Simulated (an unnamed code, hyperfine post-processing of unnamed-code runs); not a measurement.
# Muon sites in MnF2

Aim: the sites at which an implanted muon comes to rest in MnF2, and what a muon-spin experiment would see there. The muon is a hydrogen atom in the runs.

Main program and level: unnamed code; DFT, PBE+U, plane-wave PAW, PAW set soft_2, collinear spin, scalar-relativistic.

**1. The structure**

It takes space group P4_2/mnm (No. 136, tetragonal). Conventional cell: a = 4.874 Å, b = 4.874 Å, c = 3.311 Å, α = 90.00°, β = 90.00°, γ = 90.00°. Nearest to Mn lie 6 F at 2.10 to 2.13 Å. Nearest to F lie 3 Mn at 2.10 to 2.13 Å. Farther neighbours and most contacts between anions are not listed.

The magnetic order is assumed, not searched for: a collinear antiferromagnetic pattern that fits the cell.

**2. The host**

The host is run first, to get the moments from which the muon runs start.

File input.yaml:

```yaml
crystal:
  lattice:
    - [0.0, 0.0, 6.6214]
    - [4.8738, -4.8738, -3.3107]
    - [4.8738, 4.8738, 3.3107]
  atoms:
    - { symbol: Mn, position: [0.0, 0.0, 0.5], spin: 5.0 }
    - { symbol: Mn, position: [0.5, 0.0, 0.5], spin: 5.0 }
    - { symbol: Mn, position: [0.0, 0.5, 0.0], spin: 5.0 }
    - { symbol: Mn, position: [0.5, 0.5, 0.0], spin: 5.0 }
    - { symbol: Mn, position: [0.0, 0.0, 0.0], spin: -5.0 }
    - { symbol: Mn, position: [0.5, 0.0, 0.0], spin: -5.0 }
    - { symbol: Mn, position: [0.0, 0.5, 0.5], spin: -5.0 }
    - { symbol: Mn, position: [0.5, 0.5, 0.5], spin: -5.0 }
    - { symbol: F, position: [0.15265, 0.3053, 0.5] }
    - { symbol: F, position: [0.65265, 0.3053, 0.5] }
    - { symbol: F, position: [0.15265, 0.8053, 0.0] }
    - { symbol: F, position: [0.65265, 0.8053, 0.0] }
    - { symbol: F, position: [0.65265, 0.0, 0.6947] }
    - { symbol: F, position: [0.15265, 0.0, 0.6947] }
    - { symbol: F, position: [0.65265, 0.5, 0.1947] }
    - { symbol: F, position: [0.15265, 0.5, 0.1947] }
    - { symbol: F, position: [0.84735, 0.6947, 0.5] }
    - { symbol: F, position: [0.34735, 0.6947, 0.5] }
    - { symbol: F, position: [0.84735, 0.1947, 0.0] }
    - { symbol: F, position: [0.34735, 0.1947, 0.0] }
    - { symbol: F, position: [0.84735, 0.0, 0.3053] }
    - { symbol: F, position: [0.34735, 0.0, 0.3053] }
    - { symbol: F, position: [0.84735, 0.5, 0.8053] }
    - { symbol: F, position: [0.34735, 0.5, 0.8053] }
magnetization:
  spin_polarized: true
kpoints:
  mp_grid: { grid: [2, 2, 2] }
scf:
  lower_state_search: "off"
  occupations: { method: fermi_dirac, width: 0.05 }
hamiltonian:
  xc: pbe
  hubbard: [{ species: Mn, l: d, u_eff: 4 }]
output:
  efg: { contact_densities: true, quadrupole_moments_barn: { Mn: 0.33 } }
  forces: true
```

Launch:

```console
> dft run input.yaml --threads 4 --pin off --max-ram 8192MiB --backend cpu --events-out ev --progress --plain --runs-dir out
```

Numbers of over 12 decimals in the logs are rounded to 6 here.

The log of the run:

```text
[...]
Engine: dft, aarch64-unknown-linux-gnu
Pseudopotentials: kind: paw
Pseudopotential: Mn, paw, valence charge 15, recommended cutoff 420 eV (normal), Mn.paw
Pseudopotential: F, paw, valence charge 7, recommended cutoff 420 eV (normal), F.paw
Functional definition: PBE
  parameter kappa = 0.804
  parameter beta = 0.066725
  exchange = pbe_x(kappa = kappa, mu = beta*pi^2/3)
  correlation = pbe_c(beta = beta)
Crystal: 24 atoms, lattice volume = 314.568 Å³
Basis set: ecut = 420 eV, 6135 PW (Γ), exchange–correlation on 90×108×108 points (8 copies of the dense FFT grid, shifted against one another)
Bands: 164, of which v1, the nominal top of the filled ones, is band 116 counted from 1 (115 counted from 0)
Symmetry: 32 space group operations
Space group: Cmmm (ITA 65), of the structure as read, at distance tolerance 6.8e-5 Å
[...]
atom   7  Mn    -0.00000000    -0.00000000     0.00000000
  atom   8  Mn    -0.00000000     0.00000000     0.00000000
[...]
atom  21  F     -0.05291221    -0.05291221     0.00000000
  atom  22  F     -0.05291221    -0.05291221     0.00000000
  atom  23  F     -0.05291221    -0.05291221     0.00000000
  atom  24  F     -0.05291221    -0.05291221     0.00000000
  max |Σ_I F_I| component: 5.55e-17 eV/Å
--- PAW observables at the nuclei: V_zz in 10²¹ V/m², potentials from the cell's mean, atoms counted from 1 ---
[...]
atom   3  Mn V_zz =    +2.514302   η = 0.2100   by run symmetry: allowed   C_q = +20.0625 MHz
            electrostatic potential = -3026.103499 V   contact ρ = 87773.957171 e/Å³   contact ρ_s (e/Å³): all electrons -5.266911, valence +4.627680
  atom   4  Mn V_zz =    +2.514302   η = 0.2100   by run symmetry: allowed   C_q = +20.0625 MHz
            electrostatic potential = -3026.103499 V   contact ρ = 87773.957171 e/Å³   contact ρ_s (e/Å³): all electrons -5.266911, valence +4.627680
[...]
Occupation matrices written to <dir>
[key lines of the parts left out:]
SCF converged after 13 iterations
Magnetization: 0.0000 μB (116.0000 up, 116.0000 down)
Free energy (F): -44132.357744 eV
Fermi energy:    7.156175 eV
```

Wall time 22 s (4 threads of Arm Neoverse N1, shared host); peak memory 1.5 GiB.

The magnetic ions carry 4.23 μB in their spheres.

The cell carries a net spin moment of 0.00 μB and an absolute one of 38.99 μB, so the moments cancel.

**3. Start at (0.152, 0.002, 0.190), cell charge +1**

The muon is put into a void, 1.81 Å from the nearest atom. The cell has one electron fewer, as for a bare positive muon.

input.yaml: that of step 2 with these lines changed.

```diff
@@ -6,10 +6,10 @@
   atoms:
-    - { symbol: Mn, position: [0.0, 0.0, 0.5], spin: 5.0 }
-    - { symbol: Mn, position: [0.5, 0.0, 0.5], spin: 5.0 }
-    - { symbol: Mn, position: [0.0, 0.5, 0.0], spin: 5.0 }
-    - { symbol: Mn, position: [0.5, 0.5, 0.0], spin: 5.0 }
-    - { symbol: Mn, position: [0.0, 0.0, 0.0], spin: -5.0 }
-    - { symbol: Mn, position: [0.5, 0.0, 0.0], spin: -5.0 }
-    - { symbol: Mn, position: [0.0, 0.5, 0.5], spin: -5.0 }
-    - { symbol: Mn, position: [0.5, 0.5, 0.5], spin: -5.0 }
+    - { symbol: Mn, position: [0.0, 0.0, 0.5], spin: 4.2 }
+    - { symbol: Mn, position: [0.5, 0.0, 0.5], spin: 4.2 }
+    - { symbol: Mn, position: [0.0, 0.5, 0.0], spin: 4.2 }
+    - { symbol: Mn, position: [0.5, 0.5, 0.0], spin: 4.2 }
+    - { symbol: Mn, position: [0.0, 0.0, 0.0], spin: -4.2 }
+    - { symbol: Mn, position: [0.5, 0.0, 0.0], spin: -4.2 }
+    - { symbol: Mn, position: [0.0, 0.5, 0.5], spin: -4.2 }
+    - { symbol: Mn, position: [0.5, 0.5, 0.5], spin: -4.2 }
     - { symbol: F, position: [0.15265, 0.3053, 0.5] }
@@ -30,4 +30,6 @@
     - { symbol: F, position: [0.34735, 0.5, 0.8053] }
+    - { symbol: H, position: [0.15179, 0.00205, 0.19003] }
 magnetization:
   spin_polarized: true
+total_charge: 1
 kpoints:
@@ -43 +45,5 @@
   forces: true
+# [... lines on directions and stored grids left out ...]
+relax:
+  f_tol: 0.03
+  max_steps: 35
```

The log of the run:

```text
[...]
Crystal: 25 atoms, lattice volume = 314.568 Å³
Basis set: ecut = 420 eV, 6135 PW (Γ), exchange–correlation on 90×108×108 points (8 copies of the dense FFT grid, shifted against one another)
Bands: 160, of which v1, the nominal top of the filled ones, is band 116 counted from 1 (115 counted from 0)
Symmetry: 1 space group operations
[...]
k-points: 8
[...]
Starting moments: Σ|m| = 33.6 μB on 8 of 25 sites
Starting magnetic order: compensated ferrimagnet; no operation exchanges its spin sublattices
[...]
SCF iter   1: F=—  HF=-44268.414727 eV  |F-HF|=—  |Δ(HF+E_count)|=         —  Δρ=4.37e-1 (↑4.37e-1 ↓4.36e-1)  dr2=2.01e3  dr2_m=8.40e1  M=0.035 μB ∫|m|=9.050 μB  β_m=0.30  ethr=3.10e-3  ⟨swp⟩=5.0  Hψ=9250  notcnv=0  defer=97
[...]
spin=Collinear: Kerker preconditioning applied to the charge; magnetization (m = ρ↑ − ρ↓) channel mixes plain (no charge-response kernel on spin).
SCF iter   2: F=—  HF=-44164.884140 eV  |F-HF|=—  |Δ(HF+E_count)|=    1.04e2  Δρ=1.15e-1 (↑1.14e-1 ↓1.15e-1)  dr2=7.25e1  dr2_m=5.98e0  M=-0.002 μB ∫|m|=38.558 μB  β_m=0.30  ethr=3.10e-3  ⟨swp⟩=5.0  Hψ=7625  notcnv=0  defer=293
[...]
SCF iter  11: F=-44151.294172 eV  HF=-44151.294175 eV  |F-HF|=3.44e-6  |Δ(HF+E_count)|=   3.30e-6  Δρ=3.83e-5 (↑3.09e-5 ↓3.83e-5)  dr2=1.04e-5  dr2_m=1.41e-6  M=0.072 μB ∫|m|=38.940 μB  ethr=9.70e-9  ⟨swp⟩=10.1  Hψ=18484  notcnv=0
SCF 1 converged in 11 iterations: F = -44151.294172 eV  dr2 = 1.04e-5
[...]
relax step   1: F+E_penalty+E_count = -44151.29417198 eV  Δ(F+E_penalty+E_count) = +0.000e0 eV  max|allowed force component| = 1.151e0 eV/Å  Δτ_max = 0.0000 Å  (11 SCF iters, dr2 threshold 2.25e-5 eV, accepted)
[...]
relax step   2: F+E_penalty+E_count = -44151.79033248 eV  Δ(F+E_penalty+E_count) = -4.962e-1 eV  max|allowed force component| = 9.617e-1 eV/Å  Δτ_max = 0.0948 Å  (6 SCF iters, dr2 threshold 8.28e-5 eV, accepted)
[...]
relax step   5: F+E_penalty+E_count = -44152.82789477 eV  Δ(F+E_penalty+E_count) = -2.455e-1 eV  max|allowed force component| = 9.625e-1 eV/Å  Δτ_max = 0.1548 Å  (6 SCF iters, dr2 threshold 8.61e-5 eV, accepted)
[...]
relax step  10: F+E_penalty+E_count = -44154.13153240 eV  Δ(F+E_penalty+E_count) = -1.211e-1 eV  max|allowed force component| = 2.478e-1 eV/Å  Δτ_max = 0.2000 Å  (6 SCF iters, dr2 threshold 1.00e-4 eV, accepted)
[...]
Free energy (F): -44154.210020 eV
[...]
Internal energy: -44154.210020 eV  (E = F + TS)
E sigma→0 (E₀):  -44154.210020 eV
Fermi energy:    7.166274 eV
[...]
--- Forces (eV/Å), atoms counted from 1 ---
  atom   1  Mn    -0.00361554     0.00415747    -0.00339864
  atom   2  Mn     0.00059551    -0.00394602    -0.00037913
  atom   3  Mn     0.00081050     0.00828221    -0.00021711
  atom   4  Mn     0.00531623    -0.00193770    -0.00197719
  atom   5  Mn     0.00488805    -0.00065956    -0.00724835
  atom   6  Mn     0.00342207    -0.00245364     0.01300294
  atom   7  Mn    -0.00748684     0.00180454    -0.00778044
  atom   8  Mn    -0.00658622     0.00245655     0.00584870
[...]
atom  22  F     -0.00547088     0.00442084     0.00271159
  atom  23  F     -0.00730871    -0.00191956     0.00327816
  atom  24  F     -0.00338949    -0.00095972    -0.00170426
  atom  25  H      0.00816198     0.00069086    -0.00136772
  max |Σ_I F_I| component: 1.35e-4 eV/Å
[...]
atom   7  Mn V_zz =    +2.250403   η = 0.1427   by run symmetry: allowed   C_q = +17.9568 MHz
[...]
atom   8  Mn V_zz =    +1.937456   η = 0.3508   by run symmetry: allowed   C_q = +15.4597 MHz
[...]
--- Band table (eV; the first three rows and the last of 16) ---
[...]
Occupation matrices written to <dir>
--- Relaxed structure (18 steps of the walk, 18 accepted, 0 SCFs on fresh bases) ---
  F+E_penalty+E_count = -44154.21002036 eV   max|allowed force component| = 1.300e-2 eV/Å
  atoms:
    - { symbol: Mn, position: [-0.0026754, 0.00503016, 0.539362] }
    - { symbol: Mn, position: [0.518253, 0.012681, 0.493593] }
    - { symbol: Mn, position: [-0.00964733, 0.470457, -0.000306892] }
    - { symbol: Mn, position: [0.499117, 0.485957, -0.014481] }
    - { symbol: Mn, position: [-0.036441, -0.062438, -0.014736] }
    - { symbol: Mn, position: [0.483562, -0.018314, 0.00902849] }
    - { symbol: Mn, position: [0.017369, 0.511696, 0.494840] }
    - { symbol: Mn, position: [0.510521, 0.502738, 0.492952] }
    - { symbol: F, position: [0.166738, 0.305187, 0.480898] }
    - { symbol: F, position: [0.682906, 0.312302, 0.464348] }
    - { symbol: F, position: [0.156276, 0.786206, -0.018103] }
    - { symbol: F, position: [0.646115, 0.783159, -0.048536] }
    - { symbol: F, position: [0.655927, 0.027438, 0.704023] }
    - { symbol: F, position: [0.187211, 0.027149, 0.706207] }
    - { symbol: F, position: [0.666932, 0.523012, 0.183430] }
    - { symbol: F, position: [0.167638, 0.510751, 0.188542] }
[...]
- { symbol: F, position: [0.904691, 0.023156, 0.294465] }
    - { symbol: F, position: [0.333229, -0.016690, 0.313362] }
    - { symbol: F, position: [0.836911, 0.467028, 0.800655] }
    - { symbol: F, position: [0.329200, 0.456262, 0.797493] }
    - { symbol: H, position: [0.111525, 0.133778, 0.202420] }
[key lines of the parts left out:]
SCF converged after 7 iterations
Magnetization: 0.0000 μB (116.0000 up, 116.0000 down)
```

Elapsed: 7.4 min, on 4 threads; peak memory 1.8 GiB.

Step by step:

| step | energy less that of the first step (eV) | largest force component (eV/Å) |
| --- | --- | --- |
| 1 | 0.0000 | 1.1513 |
| 2 | -0.4962 | 0.9617 |
| 3 | -1.1418 | 0.7907 |
| 4 | -1.2882 | 0.4817 |
| 5 | -1.5337 | 0.9625 |
| 6 | -1.8913 | 1.4624 |
| 7 | -2.2796 | 0.8127 |
| 8 | -2.5192 | 0.6703 |
| 9 | -2.7163 | 0.4715 |
| 10 | -2.8374 | 0.2478 |
| 11 | -2.8958 | 0.0922 |
| 12 | -2.9023 | 0.0251 |
| 13 | -2.9023 | 0.0251 |
| 14 | -2.9061 | 0.1362 |
| 15 | -2.9096 | 0.0516 |
| 16 | -2.9150 | 0.0113 |
| 17 | -2.9148 | 0.0295 |
| 18 | -2.9158 | 0.0130 |

The atoms that moved most (Å):

```
atom      dx      dy      dz  length
 H25   0.702  -0.582  -0.662   1.127
 F20   0.298   0.417  -0.119   0.526
 Mn5  -0.376   0.232  -0.083   0.450
 F12  -0.344  -0.129  -0.131   0.390
 F21   0.060  -0.166   0.267   0.320
 F24  -0.251   0.175  -0.001   0.306
 Mn1   0.216   0.167   0.096   0.290
 F19  -0.053   0.271   0.070   0.285
```

The relaxed structure:

```cif
data_structure
_symmetry_space_group_name_H-M 'P 1'
_symmetry_Int_Tables_number 1
_cell_length_a 6.6214
_cell_length_b 7.6465
_cell_length_c 7.6465
_cell_angle_alpha 100.805
_cell_angle_beta 64.344
_cell_angle_gamma 115.656
_cell_volume 314.57
loop_
_atom_site_label
_atom_site_type_symbol
_atom_site_fract_x
_atom_site_fract_y
_atom_site_fract_z
_atom_site_occupancy
Mn1 Mn 0.99732 0.00503 0.53936 1
Mn2 Mn 0.51825 0.01268 0.49359 1
Mn3 Mn 0.99035 0.47046 0.99969 1
Mn4 Mn 0.49912 0.48596 0.98552 1
Mn5 Mn 0.96356 0.93756 0.98526 1
Mn6 Mn 0.48356 0.98169 0.00903 1
Mn7 Mn 0.01737 0.51170 0.49484 1
Mn8 Mn 0.51052 0.50274 0.49295 1
F9 F 0.16674 0.30519 0.48090 1
F10 F 0.68291 0.31230 0.46435 1
F11 F 0.15628 0.78621 0.98190 1
F12 F 0.64611 0.78316 0.95146 1
F13 F 0.65593 0.02744 0.70402 1
F14 F 0.18721 0.02715 0.70621 1
F15 F 0.66693 0.52301 0.18343 1
F16 F 0.16764 0.51075 0.18854 1
F17 F 0.84305 0.70310 0.52377 1
F18 F 0.36672 0.70847 0.50105 1
F19 F 0.83005 0.16142 0.02242 1
F20 F 0.28661 0.18251 0.07334 1
F21 F 0.90469 0.02316 0.29446 1
F22 F 0.33323 0.98331 0.31336 1
F23 F 0.83691 0.46703 0.80066 1
F24 F 0.32920 0.45626 0.79749 1
H25 H 0.11152 0.13378 0.20242 1
```

Nearest to the muon at the end: F 1.11 Å, F 1.21 Å, Mn 2.27 Å, F 2.37 Å, Mn 2.61 Å, F 2.67 Å. Contact field 0.064 T.

Local field by direction of the up moments, on the Cartesian axes of the input's lattice (dipolar tensor of the spin density, contact field, Lorentz field 0.000 T):

| moments along | dipolar field (T) | \|B\| (T) | precession (MHz) |
| --- | --- | --- | --- |
| x | -1.071, 0.166, -0.166 | 1.034 | 140.2 |
| y | 0.166, 1.228, 0.046 | 1.303 | 176.6 |
| z | -0.166, 0.046, -0.156 | 0.195 | 26.5 |

The relaxation ends 117 meV an atom lower, with a largest force component of 0.013 eV/Å.

**4. Start at (0.250, 0.500, 0.500), cell charge +1**

The muon is put 1.34 Å from its nearest atom, a rough guess at a bonding site. The cell has one electron fewer, as for a bare positive muon.

input.yaml: that of step 3 with these lines changed.

```diff
@@ -30,3 +30,3 @@
     - { symbol: F, position: [0.34735, 0.5, 0.8053] }
-    - { symbol: H, position: [0.15179, 0.00205, 0.19003] }
+    - { symbol: H, position: [0.25, 0.5, 0.5] }
 magnetization:
```

The log of the run:

```text
[...]
Crystal: 25 atoms, lattice volume = 314.568 Å³
Basis set: ecut = 420 eV, 6135 PW (Γ), exchange–correlation on 90×108×108 points (8 copies of the dense FFT grid, shifted against one another)
Bands: 160, of which v1, the nominal top of the filled ones, is band 116 counted from 1 (115 counted from 0)
Symmetry: 8 space group operations
[...]
k-points: 5 of 8
[...]
Starting moments: Σ|m| = 33.6 μB on 8 of 25 sites
[...]
SCF iter   1: F=—  HF=-44269.435316 eV  |F-HF|=—  |Δ(HF+E_count)|=         —  Δρ=4.42e-1 (↑4.42e-1 ↓4.35e-1)  dr2=2.03e3  dr2_m=8.52e1  M=0.295 μB ∫|m|=8.869 μB  β_m=0.30  ethr=3.10e-3  ⟨swp⟩=5.1  Hψ=5804  notcnv=0  defer=51
[...]
- { symbol: Mn, position: [0.00344355, 0.5, -0.00688709] }
    - { symbol: Mn, position: [0.496556, 0.5, 0.00688709] }
    - { symbol: Mn, position: [1.4661377635926925e-19, 0, 0] }
    - { symbol: Mn, position: [0.500000, 0, 0] }
    - { symbol: Mn, position: [-0.041138, 0.5, 0.5] }
    - { symbol: Mn, position: [0.541138, 0.5, 0.5] }
    - { symbol: F, position: [0.167066, 0.334132, 0.5] }
    - { symbol: F, position: [0.642992, 0.285984, 0.500000] }
    - { symbol: F, position: [0.155756, 0.802558, -0.00895364] }
    - { symbol: F, position: [0.646802, 0.802558, 0.00895364] }
    - { symbol: F, position: [0.654043, 0.0, 0.691914] }
    - { symbol: F, position: [0.154043, 0.0, 0.691914] }
    - { symbol: F, position: [0.653959, 0.5, 0.202992] }
    - { symbol: F, position: [0.143050, 0.5, 0.202992] }
[...]
- { symbol: F, position: [0.845957, 0.0, 0.308086] }
    - { symbol: F, position: [0.345957, 0.0, 0.308086] }
    - { symbol: F, position: [0.846041, 0.500000, 0.797008] }
    - { symbol: F, position: [0.356950, 0.500000, 0.797008] }
    - { symbol: H, position: [0.250000, 0.5, 0.5] }
[key lines of the parts left out:]
SCF converged after 7 iterations
Magnetization: 0.0000 μB (116.0000 up, 116.0000 down)
Free energy (F): -44152.893380 eV
Fermi energy:    7.255535 eV
```

Wall time 1.9 min (4 threads); peak memory 1.5 GiB; 7.2 min of CPU time.

The steps of the relaxation:

| step | energy less that of the first step (eV) | largest force component (eV/Å) |
| --- | --- | --- |
| 1 | 0.0000 | 4.3863 |
| 2 | -1.0275 | 2.2748 |
| 3 | -1.5439 | 1.4200 |
| 4 | -1.6709 | 0.2525 |
| 5 | -1.6815 | 0.0322 |
| 6 | -1.6818 | 0.0663 |
| 7 | -1.6838 | 0.0048 |

The run keeps the 8 symmetry operations that it works with, so distortions that break them were not tested.

The atoms that moved most (Å):

```csv
atom,dx,dy,dz,length
Mn7,0.000,0.000,-0.272,0.272
Mn8,0.000,0.000,0.272,0.272
F9,0.141,-0.141,0.000,0.199
F18,-0.141,0.141,0.000,0.199
F17,0.094,-0.094,0.000,0.133
F10,-0.094,0.094,0.000,0.133
Mn1,0.064,-0.064,0.000,0.090
Mn2,-0.064,0.064,0.000,0.090
```

Final coordinates:

```cif
data_structure
_symmetry_space_group_name_H-M 'P 1'
_symmetry_Int_Tables_number 1
_cell_length_a 6.6214
_cell_length_b 7.6465
_cell_length_c 7.6465
_cell_angle_alpha 100.805
_cell_angle_beta 64.344
_cell_angle_gamma 115.656
_cell_volume 314.57
loop_
_atom_site_label
_atom_site_type_symbol
_atom_site_fract_x
_atom_site_fract_y
_atom_site_fract_z
_atom_site_occupancy
Mn1 Mn 0.00655 0.01309 0.50000 1
Mn2 Mn 0.49345 0.98691 0.50000 1
Mn3 Mn 0.00344 0.50000 0.99311 1
Mn4 Mn 0.49656 0.50000 0.00689 1
Mn5 Mn 0.00000 0.00000 0.00000 1
Mn6 Mn 0.50000 0.00000 0.00000 1
Mn7 Mn 0.95886 0.50000 0.50000 1
Mn8 Mn 0.54114 0.50000 0.50000 1
F9 F 0.16707 0.33413 0.50000 1
F10 F 0.64299 0.28598 0.50000 1
F11 F 0.15576 0.80256 0.99105 1
F12 F 0.64680 0.80256 0.00895 1
F13 F 0.65404 0.00000 0.69191 1
F14 F 0.15404 0.00000 0.69191 1
F15 F 0.65396 0.50000 0.20299 1
F16 F 0.14305 0.50000 0.20299 1
F17 F 0.85701 0.71402 0.50000 1
F18 F 0.33293 0.66587 0.50000 1
F19 F 0.85320 0.19744 0.99105 1
F20 F 0.34424 0.19744 0.00895 1
F21 F 0.84596 0.00000 0.30809 1
F22 F 0.34596 0.00000 0.30809 1
F23 F 0.84604 0.50000 0.79701 1
F24 F 0.35695 0.50000 0.79701 1
H25 H 0.25000 0.50000 0.50000 1
```

Nearest to the muon at the end: F 1.14 Å, F 1.14 Å, Mn 1.93 Å, Mn 1.93 Å, F 2.66 Å, F 2.66 Å. Contact field 0.412 T.

Local field by direction of the up moments, on the Cartesian axes of the input's lattice (dipolar tensor of the spin density, contact field, Lorentz field 0.000 T):

```
moments along     dipolar field (T)  |B| (T)  precession (MHz)
            x   1.403, 0.042, 0.000    1.815             246.0
            y   0.042, 1.403, 0.000    1.815             246.0
            z  0.000, 0.000, -2.805    2.393             324.4
```

The relaxation ends 67 meV an atom lower, with a largest force component of 0.0048 eV/Å.

**5. The sites together**

| start | cell charge | energy above the lowest of this charge (eV) | nearest atoms (Å) | contact field (T) | precession, moments along x, y, z (MHz) |
| --- | --- | --- | --- | --- | --- |
| 1 | +1 | 0.00 | F 1.11, F 1.21 | 0.064 | 140.2, 176.6, 26.5 |
| 2 | +1 | 1.32 | F 1.14, F 1.14 | 0.412 | 246.0, 246.0, 324.4 |

**6. Results**

```json
{
  "lowest site found": "F 1.11, F 1.21 Å; precession 140.2, 176.6, 26.5 MHz for moments along x, y, z"
}
```

In words: The positive muon sits between two fluorines, the F–μ–F state. With the assumed pattern its spin would precess in zero field at 140, 177 or 26 MHz for moments along x, y or z. The field hangs on the pattern, which need not be the crystal's real order. Only a few starting points were tried, so a lower site may exist. The muon is held at rest: its zero-point motion, several tenths of an eV, can reorder sites and changes contact couplings. A charged cell sits in a uniform background, and the muon's images lie only 6.6 Å apart, which can shift site energies by tenths of an eV.

[Logs are printed without paths, hosts, clocks, repeated set-up lines and the standing remarks that a program may print on its own settings, such as how far it seeks lower states.]

[Hosts, paths, dates, database ids (printed as entryN), source tags and the programs' standing remarks are cut or masked in the printed files.]
